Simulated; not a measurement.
# Cost against accuracy in the optics of TaVTe2N2 (model structure), part 2 of 2

Aim: to see which settings the spectrum of TaVTe2N2 (model structure) depends on, and what each costs. The cell was made here by substitution or stacking, whether or not such a phase is known.

DFT, PBE+U, plane-wave PAW, default files, scalar-relativistic, independent-particle optical response without local fields.

So far: The structure; Relaxation; Spectrum; Uniaxial strain, x +6.0 %.

## Step 5: One more variant

In this try the input is made faulty on purpose, to show what that does.

input.yaml reads:

```yaml
crystal:
  lattice:
    - [3.5247432734, 0.0, 0.0]
    - [0.0, 3.5247432734, 0.0]
    - [0.0, 0.0, 35.011289488]
  atoms:
    - { symbol: Ta, position: [0.0, 0.0, 0.2816313447] }
    - { symbol: Te, position: [0.5, 0.5, 0.2238986289] }
    - { symbol: Te, position: [0.0, 0.0, 0.3984397868] }
    - { symbol: V, position: [0.5, 0.5, 0.3386889362], spin: 2.0 }
    - { symbol: "N", position: [0.5, 0.0, 0.3092757908] }
    - { symbol: "N", position: [0.0, 0.5, 0.3092757908] }
  periodic: [true, true, false]
magnetization:
  spin_polarized: true
kpoints:
  mp_grid: { grid: [10, 10, 1] }
scf:
  occupations: { method: fermi_dirac, width: 0.1 }
  max_iter: 60
hamiltonian:
  xc: pbe
  pseudopotentials: { kind: paw }
  hubbard: [{ species: V, l: d, u_eff: 3.25 }]
output:
  optics:
    e_range: [0, 10]
    de: 0.05
    sigma: 0.1
    drude_damping: 0.1
    nscf_kmesh: { grid: [14, 14, 1] }
    bands: { spectra_wanted_up_to: 10 }
    scissors: -20.0
```

Run with:

```sh
$ dft run input.yaml --threads 4 --pin off --max-ram 8192MiB --backend cpu --events-out ev --progress --plain --runs-dir out
```

Numbers of over 12 decimals in the logs are rounded to 6 here.

The program printed:

```text
Warning: crystal.periodic: the lattice vector that does not repeat stood 0.000° off the slab's normal, 35.011 Å along it as the deck builds it. The run solves the slab on a vector along the normal, 36.022 Å long, with every atom where it was (on the deck's vector they left 28.90 Å outside them, and the widest stretch free of ions among them is 2.09 Å). A fractional position that the run reports is one of the run's ce [...]
crystal.periodic: the lattice vector that does not repeat stood 0.000° off the slab's normal, 35.011 Å along it as the deck builds it. The run solves the slab on a vector along the normal, 36.022 Å long, with every atom where it was (on the deck's vector they left 28.90 Å outside them, and the widest stretch free of ions among them is 2.09 Å). A fractional position that the run reports is one of the run's cell, which [...]
Ta: projections on atomic orbitals take those of the free atom [Kr 4d10 4f14] 5s2 5p6 5d3 6s2, of charge +0.00 (hamiltonian.pseudopotentials.projection_atoms); the dataset's partial waves leave at most 6.0e-5 of an orbital's norm unspanned inside its sphere
Te: projections on atomic orbitals take those of the free atom [Kr] 4d10 5s2 5p4, of charge +0.00 (hamiltonian.pseudopotentials.projection_atoms); the dataset's partial waves leave at most 7.8e-6 of an orbital's norm unspanned inside its sphere
V: projections on atomic orbitals take those of the free atom [Ne] 3s2 3p6 3d3 4s2, of charge +0.00 (hamiltonian.pseudopotentials.projection_atoms); the dataset's partial waves leave at most 5.8e-7 of an orbital's norm unspanned inside its sphere
N: projections on atomic orbitals take those of the free atom [He] 2s2 2p3, of charge +0.00 (hamiltonian.pseudopotentials.projection_atoms); the dataset's partial waves leave at most 9.3e-9 of an orbital's norm unspanned inside its sphere
Engine: dft, x86_64-unknown-linux-gnu
Pseudopotentials: kind: paw
Pseudopotential: Ta, paw, valence charge 13, recommended cutoff 420 eV (normal), Ta.paw
Pseudopotential: Te, paw, valence charge 16, recommended cutoff 420 eV (normal), Te.paw
Pseudopotential: V, paw, valence charge 13, recommended cutoff 420 eV (normal), V.paw
Pseudopotential: N, paw, valence charge 5, recommended cutoff 420 eV (normal), N.paw
Functional definition: PBE
  parameter kappa = 0.804
  parameter beta = 0.066725
  exchange = pbe_x(kappa = kappa, mu = beta*pi^2/3)
  correlation = pbe_c(beta = beta)
Crystal: 6 atoms, lattice volume = 447.528 Å³
Basis set: ecut = 420 eV, 8709 PW (Γ)
Bands: 42, of which v1, the nominal top of the filled ones, is band 34 counted from 1 (33 counted from 0)
Symmetry: 8 space group operations
Space group: P4mm (ITA 99), of the structure as read, at distance tolerance 7.6e-5 Å
Magnetic group: BNS 99.163 (UNI 823), of the structure as read, at distance tolerance 7.6e-5 Å
k-points: 21 of 100
[...]
preconditioner: auto → none  [metal: Δε(μ)=0.013 eV  Ē_g=7.553 eV  σ=0.100 eV  W_gap=0.03  n_scr=66 (ndim 8)  ℏωp=9.3 eV  f_vac=0.718  D(μ)=3.40/eV (n_scr^D=12)  sad-step TF]
SCF iter   2: F=—  HF=-27573.881007 eV  |F-HF|=—  |Δ(HF+E_count)|=    5.58e0  Δρ=1.44e-2 (↑1.36e-2 ↓1.44e-2)  dr2=1.38e1  dr2_m=3.36e-2  M=2.116 μB ∫|m|=3.122 μB  β_m=1.00  ethr=3.10e-3  ⟨swp⟩=4.2  Hψ=4275  notcnv=0  defer=2
SCF iter   3: F=—  HF=-27576.578507 eV  |F-HF|=—  |Δ(HF+E_count)|=    2.70e0  Δρ=5.51e-2 (↑5.51e-2 ↓1.35e-2)  dr2=6.72e1  dr2_m=2.75e0  M=0.192 μB ∫|m|=1.084 μB  β_m=0.30  ethr=3.10e-3  ⟨swp⟩=8.0  Hψ=5222  notcnv=0  defer=20
SCF iter   4: F=—  HF=-27572.673247 eV  |F-HF|=—  |Δ(HF+E_count)|=    3.91e0  Δρ=1.24e-2 (↑1.24e-2 ↓7.64e-3)  dr2=1.75e1  dr2_m=7.50e-2  M=1.660 μB ∫|m|=2.685 μB  β_m=1.00  ethr=3.10e-3  ⟨swp⟩=6.0  Hψ=4937  notcnv=0  defer=17
SCF iter   5: F=—  HF=-27573.030214 eV  |F-HF|=—  |Δ(HF+E_count)|=   3.57e-1  Δρ=8.82e-3 (↑8.82e-3 ↓7.85e-3)  dr2=2.33e1  dr2_m=6.87e-3  M=1.770 μB ∫|m|=2.773 μB  β_m=1.00  ethr=3.10e-3  ⟨swp⟩=4.7  Hψ=3691  notcnv=0  defer=11
SCF iter   6: F=—  HF=-27572.392618 eV  |F-HF|=—  |Δ(HF+E_count)|=   6.38e-1  Δρ=4.20e-3 (↑4.20e-3 ↓3.36e-3)  dr2=7.87e-1  dr2_m=5.11e-3  M=1.734 μB ∫|m|=2.685 μB  β_m=0.30  ethr=3.10e-3  ⟨swp⟩=4.3  Hψ=3760  notcnv=0  defer=22
SCF iter   7: F=—  HF=-27572.405826 eV  |F-HF|=—  |Δ(HF+E_count)|=   1.32e-2  Δρ=2.32e-3 (↑2.32e-3 ↓1.66e-3)  dr2=7.46e-2  dr2_m=2.40e-3  M=1.717 μB ∫|m|=2.677 μB  β_m=1.00  ethr=1.16e-3  ⟨swp⟩=3.5  Hψ=3001  notcnv=0  defer=28
SCF iter   8: F=—  HF=-27572.451034 eV  |F-HF|=—  |Δ(HF+E_count)|=   4.52e-2  Δρ=1.50e-3 (↑1.50e-3 ↓8.16e-4)  dr2=3.87e-2  dr2_m=2.80e-3  M=1.673 μB ∫|m|=2.601 μB  β_m=0.30  ethr=1.10e-4  ⟨swp⟩=3.1  Hψ=3599  notcnv=0  defer=30
SCF iter   9: F=—  HF=-27572.473321 eV  |F-HF|=—  |Δ(HF+E_count)|=   2.23e-2  Δρ=1.01e-3 (↑1.01e-3 ↓3.54e-4)  dr2=9.15e-3  dr2_m=8.27e-4  M=1.713 μB ∫|m|=2.605 μB  β_m=1.00  ethr=5.68e-5  ⟨swp⟩=2.8  Hψ=2803  notcnv=0  defer=31
[...]
spin-set hold released at iteration 11 (site moments contracting): the magnetisation degrees of freedom join the quasi-Newton model from the next iteration; the mixer history was flushed
[...]
SCF iter  26: F=—  HF=-27572.524223 eV  |F-HF|=—  |Δ(HF+E_count)|=   3.50e-9  Δρ=4.19e-7 (↑4.19e-7 ↓1.63e-7)  dr2=2.35e-9  dr2_m=2.41e-10  M=1.760 μB ∫|m|=2.453 μB  β_m=0.57  ethr=4.28e-11  ⟨swp⟩=3.0  Hψ=3030  notcnv=0  defer=30
SCF iter  27: F=—  HF=-27572.524223 eV  |F-HF|=—  |Δ(HF+E_count)|=  1.46e-10  Δρ=2.16e-7 (↑2.16e-7 ↓9.26e-8)  dr2=1.04e-9  dr2_m=5.36e-11  M=1.760 μB ∫|m|=2.453 μB  β_m=0.47  ethr=3.45e-12  ⟨swp⟩=3.2  Hψ=3158  notcnv=0  defer=30
SCF iter  28: F=—  HF=-27572.524223 eV  |F-HF|=—  |Δ(HF+E_count)|=  1.31e-10  Δρ=5.22e-8 (↑5.22e-8 ↓4.59e-8)  dr2=4.03e-11  dr2_m=7.44e-12  M=1.760 μB ∫|m|=2.453 μB  β_m=0.49  ethr=1.53e-12  ⟨swp⟩=3.2  Hψ=2644  notcnv=0  defer=30
SCF iter  29: F=—  HF=-27572.524223 eV  |F-HF|=—  |Δ(HF+E_count)|=  2.18e-11  Δρ=2.65e-8 (↑2.65e-8 ↓2.47e-8)  dr2=2.04e-11  dr2_m=2.10e-12  M=1.760 μB ∫|m|=2.453 μB  β_m=0.46  ethr=1.00e-12  ⟨swp⟩=2.3  Hψ=2321  notcnv=0  defer=30
SCF iter  30: F=-27572.524223 eV  HF=-27572.524223 eV  |F-HF|=2.18e-11  |Δ(HF+E_count)|=  6.55e-11  Δρ=2.47e-8 (↑2.47e-8 ↓1.14e-8)  dr2=7.29e-12  dr2_m=1.00e-12  M=1.760 μB ∫|m|=2.453 μB  ethr=1.00e-12  ⟨swp⟩=10.0  Hψ=8141  notcnv=0
SCF 1 converged in 30 iterations: F = -27572.524223 eV  dr2 = 7.29e-12
[...]
NSCF: frozen V_eff on 36 k-points
```

It took 5.2 min on 4 threads of Intel Xeon Platinum 8559C (Emerald Rapids), shared host; peak memory 6.9 GiB.

The run was cut off at the time limit after its SCF cycle had converged; no result of it is taken.

The fault put into the input: a negative scissors shift larger than the direct gap (output.optics.scissors = -20.0).

The base run's input doesn't have this fault.

## Step 6: Sum at the mesh points, 14×14×1

Without k·p interpolation the sum runs over the mesh points alone, as most programs do it; it is cheaper and noisier.

Changes to input.yaml since step 5:

```diff
@@ -19,3 +19,2 @@
   occupations: { method: fermi_dirac, width: 0.1 }
-  max_iter: 60
 hamiltonian:
@@ -31,3 +30,3 @@
     nscf_kmesh: { grid: [14, 14, 1] }
+    kdotp_interpolation: "off"
     bands: { spectra_wanted_up_to: 10 }
-    scissors: -20.0
```

The program printed:

```text
[...]
Crystal: 6 atoms, lattice volume = 447.528 Å³
Basis set: ecut = 420 eV, 8709 PW (Γ)
Bands: 42, of which v1, the nominal top of the filled ones, is band 34 counted from 1 (33 counted from 0)
[...]
k-points: 21 of 100
[...]
SCF 1 converged in 30 iterations: F = -27572.524223 eV  dr2 = 7.29e-12
[...]
SCF converged after 30 iterations
Magnetization: 1.7595 μB (34.8798 up, 33.1202 down)
[...]
Free energy (F): -27572.524223 eV
[...]
Fermi energy:    -5.105462 eV
[...]
(head of the table of spectra)
# intraband_term = drude
# n_periodic_directions = 2
[...]
# eps1_interband_at_0_completed(xx yy zz) = 57.426773 57.426773 4.265659
# k_sum = mesh_points (output.optics.kdotp_interpolation: off)
# f_sum_interband_n_eff(xx yy zz) = 34.634166 34.634166 37.162106
# f_sum_interband_n_eff_momentum_only(xx yy zz) = 26.067473 26.067473 28.142627
# fermi_ev = -5.122788
# fermi_mp_grid = 14 14 1
# fermi_mp_shift = 0 0 0
# occupation_method = fermi_dirac
# smearing_width_ev = 1e-1
# intraband_participation_number = 72.143697 of 196 mesh points
# intraband_mesh_spread = 0.679365
# drude_damping_ev = 1e-1
[...]
# drude_plasma_energy_ev(xx yy zz) = 2.993499 2.993499 0.000000
# intraband_mesh_error_estimate(xx yy zz lowest highest) = -0.052010 -0.052010 none -0.052010 -0.052010
# f_sum_intraband_n_eff(xx yy zz) = 2.908468 2.908468 0.000000
# f_sum_n_eff(xx yy zz) = 37.542634 37.542634 37.162106 of n_electrons = 68.000000
```

It took 4.6 min on 4 threads; peak memory 4.3 GiB.

Numbers from this step:

- spectra valid up to: 17.94 eV
- electrons in the f-sum: 37.54

The sum runs over mesh points 0.13 Å⁻¹ apart with no interpolation, so peaks are partly noise of the mesh, and the Drude plasma energy, a sum over the Fermi surface, isn't converged.

The absorbance of the free sheet has structure finer than the step of the table below, so its rows give means over 0.25 eV, whole bins alone (the curve runs from 0.3 to 10 eV). Peaks (eV: height): base run 1.300: 8.27, 3.100: 18.3, 4.400: 19.4, 6.050: 15.1, 7.400: 16.2, 8.600: 16.0; sum at the mesh points, 14×14×1 3.450: 19.2, 3.800: 17.5, 4.250: 19.7, 6.000: 16.0, 7.200: 17.3, 8.550: 16.4, 9.200: 15.9.

The runs together. The absorbance of the free sheet by photon energy; means over each step:

```
photon energy (eV)  base run (%)  sum at the mesh points, 14×14×1 (%)
              0.50          9.07                                 8.02
              0.75          5.05                                 4.47
              1.00          4.64                                 4.53
              1.25          7.17                                 6.88
              1.50          6.77                                 6.03
              1.75          6.78                                 7.68
              2.00          8.05                                 6.71
              2.25          7.86                                 8.39
              2.50          7.89                                 7.72
              2.75          9.82                                 10.1
              3.00          15.2                                 15.3
              3.25          17.3                                 17.2
              3.50          16.7                                 16.6
              3.75          15.7                                 16.0
              4.00          15.7                                 15.1
              4.25          17.9                                 18.6
              4.50          18.8                                 18.0
              4.75          17.7                                 17.6
              5.00          16.0                                 16.9
              5.25          14.5                                 13.6
              5.50          13.5                                 13.7
              5.75          12.9                                 12.6
              6.00          14.2                                 14.9
              6.25          14.1                                 13.8
              6.50          13.0                                 12.8
              6.75          12.5                                 12.5
              7.00          13.7                                 13.3
              7.25          15.9                                 16.4
              7.50          15.5                                 15.0
              7.75          14.2                                 15.0
              8.00          14.0                                 13.0
              8.25          14.1                                 13.8
              8.50          15.5                                 16.1
              8.75          14.4                                 14.6
              9.00          13.4                                 12.6
              9.25          13.8                                 14.5
              9.50          12.6                                 12.6
              9.75          11.3                                 12.3
```

## Step 7: What came out

| Property | Result |
| --- | --- |
| strongest absorbance peak | 4.39 eV |
| peak absorbance | 19.4 % |

What this shows: In the base run the highest peak of the absorbance, the carriers’ rise at the lowest energies apart, is 19.4 % of normally incident light, at 4.39 eV (E ∥ x, up to 10 eV). The carriers' damping of 0.1 eV is typed, not computed; it shapes the response at the lowest energies. Spin-orbit coupling is left out although heavy atoms are present. The magnetic state comes from one start and need not be the lowest. In the base run the cell is 36.0 Å high, and the in-plane polarisability is (ε − 1) times that height over 4π; a run in another cell uses its own height. The Fermi-Dirac width of 0.1 eV acts as an electron temperature of 1200 K in the carriers' term. Besides steps told in other documents, this task had 2 steps that ran out of time; those not told in a step above aren't shown.

[Logs are printed without paths, hosts, clocks, repeated set-up lines and the standing remarks that a program may print on its own settings, such as how far it seeks lower states.]

[Hosts, paths, dates, database ids (printed as entryN), source tags and the programs' standing remarks are cut or masked in the printed files.]
